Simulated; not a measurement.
# H_i (antibonding, by Br) (+1) in a 144-atom cell of BiBrO (P4/nmm), part 2 of 2

How does the lattice of BiBrO (P4/nmm) respond to H_i (antibonding, by Br) at charge +1, and which states lie at the filling edge? The model is a cell of 144 host atoms with 1 H put in.

Plane-wave PAW DFT, PBEsol; relaxation and single points of a defect supercell at fixed charge in a uniform background.

So far. Step 2 (Geometry, PBEsol): Among the atoms that came to bonding distance: Br129–H145 1.71 Å (from 2.40).

## 3. Single point

Level of this step: plane-wave PAW DFT, PBEsol; single point of a charged defect supercell on the structure relaxed with PBEsol.

This run also reports how far each state near the gap is spread.

qp1.point/input.yaml reads:

```yaml
crystal:
  checkpoint: "../qp1.relax_smeared.run"
  host: checkpoint
total_charge: 1
basis:
  ecutwfc: 420
  xc_grid: 2
hamiltonian:
  xc: pbesol
kpoints:
  mp_grid: { grid: [1, 1, 1] }
scf:
  occupations: { method: fermi_dirac, width: 0.01 }
  max_iter: 60
output:
  forces: true
  eigenvalues: true
  charged_corrections:
    epsilon: [7.26, 7.26, 5.05]
    static_epsilon: [52.25, 52.25, 8.43]
    defect_position: [0.750345, 0.437758, 0.714088]
  eigenstates: { localisation: true }
  populations: true
  band_densities: [{ bands: [v1, v1] }, { bands: [c1, c1] }]
  write_density: true
  write_potential: true
  volumetric_format: npy
  elf: true
checkpoint:
  read: "../qp1.relax_smeared.run"
  write: "../qp1.point.run"
  compress: false
  write_wavefunctions: false
  write_every: 100000
```

Run with:

```bash
dft run input.yaml --threads 4 --pin off --max-ram 15073MiB --backend cpu --events-out ev --progress --plain --runs-dir out
```

Numbers of over 12 decimals in the logs are rounded to 6 here.

What it wrote:

```text
[...]
crystal.checkpoint: the structure is that of <dir>, a `relax` run, at its step 10: its result, under pbesol at a charge of 1 e; 145 atoms read, 0 with a starting moment; crystal.structure_sha256 for this input is
[...]
Crystal: 145 atoms, lattice volume = 3051.996 Å³
Basis set: ecut = 420 eV, 59593 PW (Γ), exchange–correlation on 160×216×240 points (8 copies of the dense FFT grid, shifted against one another)
Bands: 817, of which v1, the nominal top of the filled ones, is band 672 counted from 1 (671 counted from 0)
Symmetry: 1 space group operations
[...]
k-points: 1
[...]
Stability of the state it starts from, as read at its close in the unpolarized treatment: not read negative (Ritz values of 1 − χ₀K, real part plus size of imaginary part, from 1.1 to 1.7, by its mixing steps under no symmetry)
[...]
SCF iter   1: F=—  HF=-745956.867150 eV  |F-HF|=—  |Δ(HF+E_count)|=         —  Δρ=5.07e-7  dr2=7.76e-9  ethr=1.82e-12  ⟨swp⟩=5.0  Hψ=2011  notcnv=0
[...]
SCF iter   2: F=-745956.867150 eV  HF=-745956.867150 eV  |F-HF|=1.28e-9  |Δ(HF+E_count)|=   2.33e-9  Δρ=3.09e-7  dr2=3.17e-9  ethr=1.00e-12  ⟨swp⟩=9.0  Hψ=4257  notcnv=0
SCF 1 converged in 2 iterations: F = -745956.867150 eV  dr2 = 3.17e-9
[...]
SCF converged after 2 iterations
Free energy (F): -745956.867150 eV
[...]
Internal energy: -745956.867150 eV  (E = F + TS)
E sigma→0 (E₀):  -745956.867150 eV
Fermi energy:    8.151803 eV
[...]
--- Forces (eV/Å), atoms counted from 1 ---
  atom   1  Bi     0.00068657     0.00085444     0.00030268
  atom   2  Bi     0.00055041    -0.00136294     0.00136695
  [... 19 atoms left out ...]
  atom  22  Br    -0.00145913     0.00065568     0.00028524
  [... 58 atoms left out ...]
  atom  81  Br     0.00185948    -0.00108629    -0.00049299
  [... 35 atoms left out ...]
  atom 117  Br    -0.00088543     0.00145332    -0.00046173
  atom 118  Br     0.00051305     0.00046196    -0.00094750
  [... 1 atom left out ...]
  atom 120  O     -0.00069298    -0.00083261     0.00128131
  [... 7 atoms left out ...]
  atom 128  Bi     0.00125755     0.00120674    -0.00034150
  atom 129  Br    -0.00020624    -0.00029283    -0.00103260
  atom 130  Br     0.00092889    -0.00172678     0.00036089
  atom 131  O     -0.00122103    -0.00080596     0.00184801
  [... 13 atoms left out ...]
  atom 145  H      0.00008212     0.00019555     0.00339633
  max |Σ_I F_I| component: 2.17e-6 eV/Å
[...]
F Makov-Payne    = n/a  (the rows are of the electrons' constant alone; dft place-levels tells what screens the charge)
[...]
--- Band table (eV) ---
[...]
--- Löwdin populations: 145 sites ---
  site symbol       q [e]
     0     Bi     13.7558
     1     Bi     13.7527
  [... 19 atoms left out ...]
    21     Br      7.3590
  [... 58 atoms left out ...]
    80     Br      7.3590
  [... 35 atoms left out ...]
   116     Br      7.3614
   117     Br      7.1962
  [... 1 atom left out ...]
   119      O      6.7768
  [... 7 atoms left out ...]
   127     Bi     13.7539
   128     Br      7.1975
   129     Br      7.3613
   130      O      6.7767
  [... 13 atoms left out ...]
   144      H      0.8738
  spilling = 0.004238 (of n_electrons = 1344.000000)
--- Band densities, each state counted as filled ---
  window                                       electrons  max residual (eV)  cut levels
  bands: [v1, v1]                               2.000000             1.7e-9           1
  bands: [c1, c1]                               2.000000             5.1e-6           0
```

Wall time 83 s (4 threads of Arm Neoverse V1, shared host); peak memory 5.5 GiB; 5.4 min of CPU time.

From eigenstates.tsv, first k-point; energies on the run's zero. The participation number counts the atoms that a state is spread over, of 145; bands count from 0.

| spin | band | energy (eV) | occupation | participation | largest share on | share |
| --- | --- | --- | --- | --- | --- | --- |
| both | 666 | 6.977 | 2.00 | 81.7 | Br70 | 0.03 |
| both | 667 | 6.978 | 2.00 | 85.8 | Br46 | 0.02 |
| both | 668 | 6.979 | 2.00 | 80.2 | Br112 | 0.02 |
| both | 669 | 6.983 | 2.00 | 79.8 | Br52 | 0.02 |
| both | 670 | 7.055 | 2.00 | 100.1 | Br28 | 0.02 |
| both | 671 | 7.055 | 2.00 | 96.9 | Br99 | 0.02 |
| both | 672 | 9.242 | 0.00 | 117.4 | Bi8 | 0.01 |
| both | 673 | 9.400 | 0.00 | 110.4 | Bi79 | 0.01 |
| both | 674 | 9.601 | 0.00 | 115.8 | Bi97 | 0.01 |
| both | 675 | 10.098 | 0.00 | 94.5 | Bi68 | 0.03 |
| both | 676 | 10.134 | 0.00 | 107.1 | Bi116 | 0.02 |

Under PBEsol at the zone centre alone, the highest filled state is spread over 97 of 145 atoms, and the lowest empty one, 2.19 eV above it, is spread over 117 of 145 atoms.

Löwdin populations of the atoms near the centre, and their excess over far atoms of the same element, which can also hold differences between inequivalent host sites (the log counts sites from 0):

| atom | distance from the centre (Å) | electrons | excess |
| --- | --- | --- | --- |
| H145 | 0.59 | 0.874 | - |
| Br118 | 1.38 | 7.196 | -0.145 |
| Br129 | 2.15 | 7.198 | -0.143 |
| Bi128 | 2.79 | 13.754 | 0.000 |
| Br130 | 3.21 | 7.361 | 0.020 |
| Br22 | 3.21 | 7.359 | 0.018 |
| Br117 | 3.70 | 7.361 | 0.020 |
| Br81 | 3.70 | 7.359 | 0.018 |

Smooth density of the highest filled band in the ac plane at fractional y = 0.438, through the centre, with atoms of H within 0.45 Å of it.

Ten even steps from '0' (0.00 × 1e-3 Å⁻³) to '9' (1.14 × 1e-3 Å⁻³), each cell a mean:
```
011011111111210111011101101110111
310001000134310011001232100000013
210011110122100011100122000000012
001331243100013211310000000010000
001331232100013322210000000012100
000000000000000000000000000000000
111000000110110000001100000000001
144200013421342000001100000000232
022100002321321000000000000000121
100023310011100133200000012321001
100023310011000122100010002221001
111121111111111201211111112012111
211111110111100122211221112221011
751001100256410121003896201210026
431011110134310122102674112221014
002551254100024424741000267324310
002553475200024424641000366325420
000011110000000111100000011111000
111000001222210000012112210000122
145310025842663100245227731002574
233100012421331011123235411111254
210146520011101466200221016984002
210135420011001455200121015763001
221111111111211111112222111111122
```
Columns run along a (11.7 Å), rows up along c (16.7 Å). Atoms in or near the plane, at fractional coordinates: H at (0.75, 0.75).

Smooth density of the lowest empty band in the ac plane at fractional y = 0.438, through the centre, with atoms of H within 0.45 Å of it.

Ten steps, logarithmic in the rise over the least value, from '0' (0.01 × 1e-3 Å⁻³) to '9' (1.73 × 1e-3 Å⁻³), each cell a mean:
```
888877788888888777788888887778888
555555555555555555555556666666665
886412225788863121257887424542368
998631247899985323578998633532689
776521135677764212466777642224677
432100001334320000012334321012344
001345543100024555543212345544310
235678876422357788764222467887653
125799987421358999862354268998752
322467764223225676523455335776422
566777777665667777776666777777665
788888888877888888888778888888887
998877778999988767788999887778899
666555556666665555556666655555666
886412224788863122157887641212578
998631247899986312478999864225789
776531245777765312457777653124577
442100001344321000013443210100134
002455543100024555431000245554310
235788876422357888764223578887642
136899987411358999874213689998742
322567753233225677532232246775322
566777777655667777776656677777765
778899998877788999988777889888887
```
Columns run along a (11.7 Å), rows up along c (16.7 Å). Atoms in or near the plane, at fractional coordinates: H at (0.75, 0.75).

ELF in the ac plane at fractional y = 0.438, through the centre, with atoms of H within 0.45 Å of it. It is the smooth field of the valence electrons, not physical close to the nuclei.

Ten even steps from '0' (0.02) to '9' (0.85), each cell a mean:
```
321023310133210233101332102431013
332000001233320000012333100000123
432256542234323565322343123442124
113799985211137999851111379998411
003799986100037999851001579999620
000145531000002454200126998664200
763100002577631000036788984100146
998410026899984100169999851001589
986312224799862122136898521211379
432234432234322344311222123443123
000123321001001233210110012332100
431124320134311244201453112432013
321024310133210243101332102431013
332000001233320000012333200000123
432245532244322455322443224553224
113689985211126899852111368998521
003799986200037999851000379998520
000145531000001455310000014553100
763100002577631000025776310000247
997400026899973000168999730002589
985222223789852222247898522222378
321244432233212444312332123443223
100123321011001233210110012332101
531124310245311243102453112431024
```
Columns run along a (11.7 Å), rows up along c (16.7 Å). Atoms in or near the plane, at fractional coordinates: H at (0.75, 0.75).

From the caveats of place-levels on the PBEsol run of this state at the zone centre alone, each cut to its opening words:

- charge +1: it parts from the run at its places by a charge that spreads by about 5.7 Å along one vector (2 Å or more is wide), by its potential at epsilon [7.26, 7.26, [...]
- charge +1: its only k-point is the zone centre, where a defect's energies can be off by tenths of an eV or more
- charge +1: its displacements don't fall off away from the defect: farther atoms stand 0.029 Å off the host's places

## 4. What came out

```yaml
charge: +1
total_moment: none, the run has no spin polarisation
energy_gained_in_the_first_finished_relaxation_of_this_state_as_set_up: 2.03 eV, from the start as set up
largest_displacement_from_the_places_given_at_the_start: 0.59 Å
neighbours_of_h145: Br 1.70, Br 1.71, Bi 3.31, Bi 3.32, Br 3.41, Br 3.41, Br 3.41, Br 3.41 Å
highest_filled_state_at_the_first_k_point: spread over 97 of 145 atoms
lowest_empty_state_at_the_first_k_point: 2.19 eV above it, spread over 117 of 145 atoms
```

In words: At charge +1 the cell relaxes by 2.03 eV from its start (a figure that depends in part on that start) in its first finished relaxation; after the last one (PBEsol) atoms stand up to 0.59 Å from the places given at the start; at the first k-point the highest filled state is spread over 97 of 145 atoms and the lowest empty one lies 2.19 eV above it. place-levels (PBEsol) holds charge +1 at 0 μB. The energy fell by 2.031 eV from the randomly displaced start; against the sites as typed, H145 ends farthest off, by 0.59 Å, once the mean shift is taken out. Against a neutral run at the same places, place-levels reads the difference in charge as wide (5.66 Å where it is widest against the cell, wide from 2.03 Å); the carrier so read can be that of either run. What this leaves open: sampling at the zone centre alone can move energies of charged and open-shell states by tenths of an eV or more in cells of this size; PBEsol makes the gap too small and tends to spread out bound carriers; spin–orbit coupling, which can matter with heavy atoms, is left out.

[Logs are printed without paths, hosts, clocks, repeated set-up lines and the standing remarks that a program may print on its own settings, such as how far it seeks lower states.]

[Hosts, paths, dates, database ids (printed as entryN), source tags and the programs' standing remarks are cut or masked in the printed files.]

[A defect's name tells the site on which it was built; relaxed atoms can leave that site.]

[For some hosts the program warned that the k-mesh of the response run may be too coarse for force constants and the static dielectric constant; such warnings are not shown here.]
